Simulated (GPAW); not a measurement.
# AlP: what the settings do to the optical spectrum, part 2 of 2

Settings are changed, step by step, from a base run on AlP. The cell comes from an older database entry, whose edges can differ from later determinations, mostly by under a per cent.

GPAW 26.7.0; DFT, PBE, plane-wave PAW (GPAW data sets), scalar-relativistic, RPA, optical limit.

So far. Step 6 (ALDA kernel): ε∞ goes from 7.46 to 7.93 and the main peak goes from 4.63 to 4.60 eV, at about the same cost with the bands' step included (this step alone took 8.7 s, against 7.7 s). Step 7 (ALDA kernel with scissors of 0.5 eV): ε∞ goes from 7.46 to 7.32 and the main peak goes from 4.63 to 5.10 eV, at about the same cost with the bands' step included (this step alone took 8.8 s, against 7.7 s). Kernel and scissors change together here, so their effects are mixed.

The database entry behind the starting cell differs from later determinations by our own check (0.1 to 0.3 % short, probably kX units), so it need not match the best structure at ambient conditions.

### Step 8. ALDA kernel with scissors of 1 eV

Level of this step: DFT, PBE, plane-wave PAW (GPAW data sets), scalar-relativistic, linear-response TDDFT with the ALDA kernel, optical limit (GPAW).

Contents of df.py:

```python
from gpaw.response.df import DielectricFunction

df = DielectricFunction('full.gpw', frequencies={'type': 'nonlinear', 'domega0': 0.03, 'omega2': 8},
                        ecut=70,
                        eta=0.12,
                        nbands=28,
                        eshift=1,
                        txt='df.txt')
for direction in ['x']:
    df.get_dielectric_function(xc='ALDA', direction=direction, filename=f'df_{direction}.csv')
```

Started as:

```sh
> OMP_NUM_THREADS=1 python df.py
```

Numbers of over 12 decimals in the logs are rounded to 6 here.

Log:

```text
Using integrator: PointIntegrator
NonLinearFrequencyDescriptor(from 0.000 to 47.973 eV, 460 points)
Nonperiodic BCs:  [False False False]
Using integrator: PointIntegrator
NonLinearFrequencyDescriptor(from 0.000 to 47.973 eV, 460 points)
Nonperiodic BCs:  [False False False]

Calculating chi0 body with:
    Ground state adapter containing:
    Number of spins: 1
    Number of kpoints: 2197
    Number of irreducible kpoints: 84
    Number of completely occupied states: 4
    Number of partially occupied states: 4

    Linear response parametrization:
    q_c: [0.0, 0.0, 0.0]
[...]
Calculating chi0 optical extensions with:
    Ground state adapter containing:
    Number of spins: 1
    Number of kpoints: 2197
    Number of irreducible kpoints: 84
    Number of completely occupied states: 4
    Number of partially occupied states: 4

    Linear response parametrization:
    Number of frequency points: 460
    Planewave cutoff: 70.0
    Number of bands: 28
    Number of planewaves: 59
    Broadening (eta): 0.12
Integrating chi0 head and wings.

Symmetries of q_c:
    Direct symmetries (Uq -> q): 24
    Indirect symmetries (TUq -> q): 24
In total 48 allowed symmetries.

84 groups of equivalent kpoints. 96.176604% reduction.

Integral kind: spectral function wings
```

Elapsed: 8.8 s, on 1 thread of Arm Neoverse V1, shared host; peak memory 0.47 GiB.

This step gave:

* electronic dielectric constant ε∞, mean over x, y and z (by symmetry where fewer were run): 6.820
* main peak of Im epsilon, first axis: 5.597 eV

The runs together. Im ε against photon energy; read off at these points:

```
photon energy (eV)  base run  ALDA kernel with scissors of 1 eV
              0.00         0                                  0
              0.50    0.0317                             0.0196
              1.00    0.0681                             0.0411
              1.50     0.116                             0.0669
              2.00     0.190                              0.101
              2.50     0.326                              0.151
              3.00     0.668                              0.231
              3.50      2.77                              0.384
              4.00      12.2                              0.783
              4.50      21.2                               3.31
              4.61      23.5                               5.59
              5.00      15.1                               14.8
              5.50      12.1                               24.5
              5.61      12.4                               26.0
              6.00      7.74                               15.6
              6.50      6.90                               12.5
              7.00      5.07                               7.82
              7.50      4.52                               7.01
              8.00      2.85                               5.01
              8.50      3.06                               4.36
              9.00      2.56                               2.84
              9.50      1.96                               3.08
             10.00      1.69                               2.56
             10.50      1.37                               1.86
             11.00      1.45                               1.64
             11.50     0.771                               1.29
             12.00     0.821                               1.35
             12.50     0.603                              0.712
             13.00     0.687                              0.783
             13.50     0.429                              0.577
```

ε∞ goes from 7.46 to 6.82 and the main peak goes from 4.63 to 5.60 eV, at about the same cost with the bands' step included (this step alone took 8.8 s, against 7.7 s). Kernel and scissors change together here, so their effects are mixed.

### Step 9. Cost and result

Times include the step that made the bands; memory is that of the last step alone.

Times are for 1 thread of Arm Neoverse V1, shared host. The runs compared:

```
no.                                  run  electronic dielectric constant ε∞, mean over x, y and z (by symmetry where fewer were run)  main peak of Im epsilon, first axis (eV)  time  memory (GiB)
  1             dielectric function, RPA                                                                                       7.463                                     4.628  75 s          0.27
  2                     scissors of 2 eV                                                                                       5.749                                     6.628  75 s          0.27
  3                     scissors of 3 eV                                                                                       5.205                                     7.628  75 s          0.27
  4                          ALDA kernel                                                                                       7.931                                     4.597  76 s          0.47
  5  ALDA kernel with scissors of 0.5 eV                                                                                       7.324                                     5.100  76 s          0.47
  6    ALDA kernel with scissors of 1 eV                                                                                       6.820                                     5.597  76 s          0.47
```

### Step 10. Results

* electronic dielectric constant ε∞, mean over x, y and z (by symmetry where fewer were run) (RPA): 7.46
* main peak of Im epsilon, first axis: 4.63 eV

What this shows: ε∞ moves most in “scissors of 3 eV” (-30 %), “scissors of 2 eV” (-23 %) and “ALDA kernel with scissors of 1 eV” (-9 %). On the mesh the gap is 1.61 eV and the least direct gap 3.34 eV, so on this mesh the band edges lie at different points. Across the runs of step 9 the electronic dielectric constant ε∞, mean over x, y and z (by symmetry where fewer were run) runs from 5.20 (scissors of 3 eV) to 7.93 (ALDA kernel). In the base spectrum excitons and phonon-assisted transitions are missing; PBE gaps are as a rule too small, which pulls the onset down and ε∞ up. The sum runs over mesh points, so small or evenly spaced maxima can still be ripples of the mesh.

[Machine, clock and banner lines and Python warnings are left out of the logs.]

[Logs are printed without paths, hosts, clocks, repeated set-up lines and the standing remarks that a program may print on its own settings, such as how far it seeks lower states.]

[Hosts, paths, dates, database ids (printed as entryN), source tags and the programs' standing remarks are cut or masked in the printed files.]
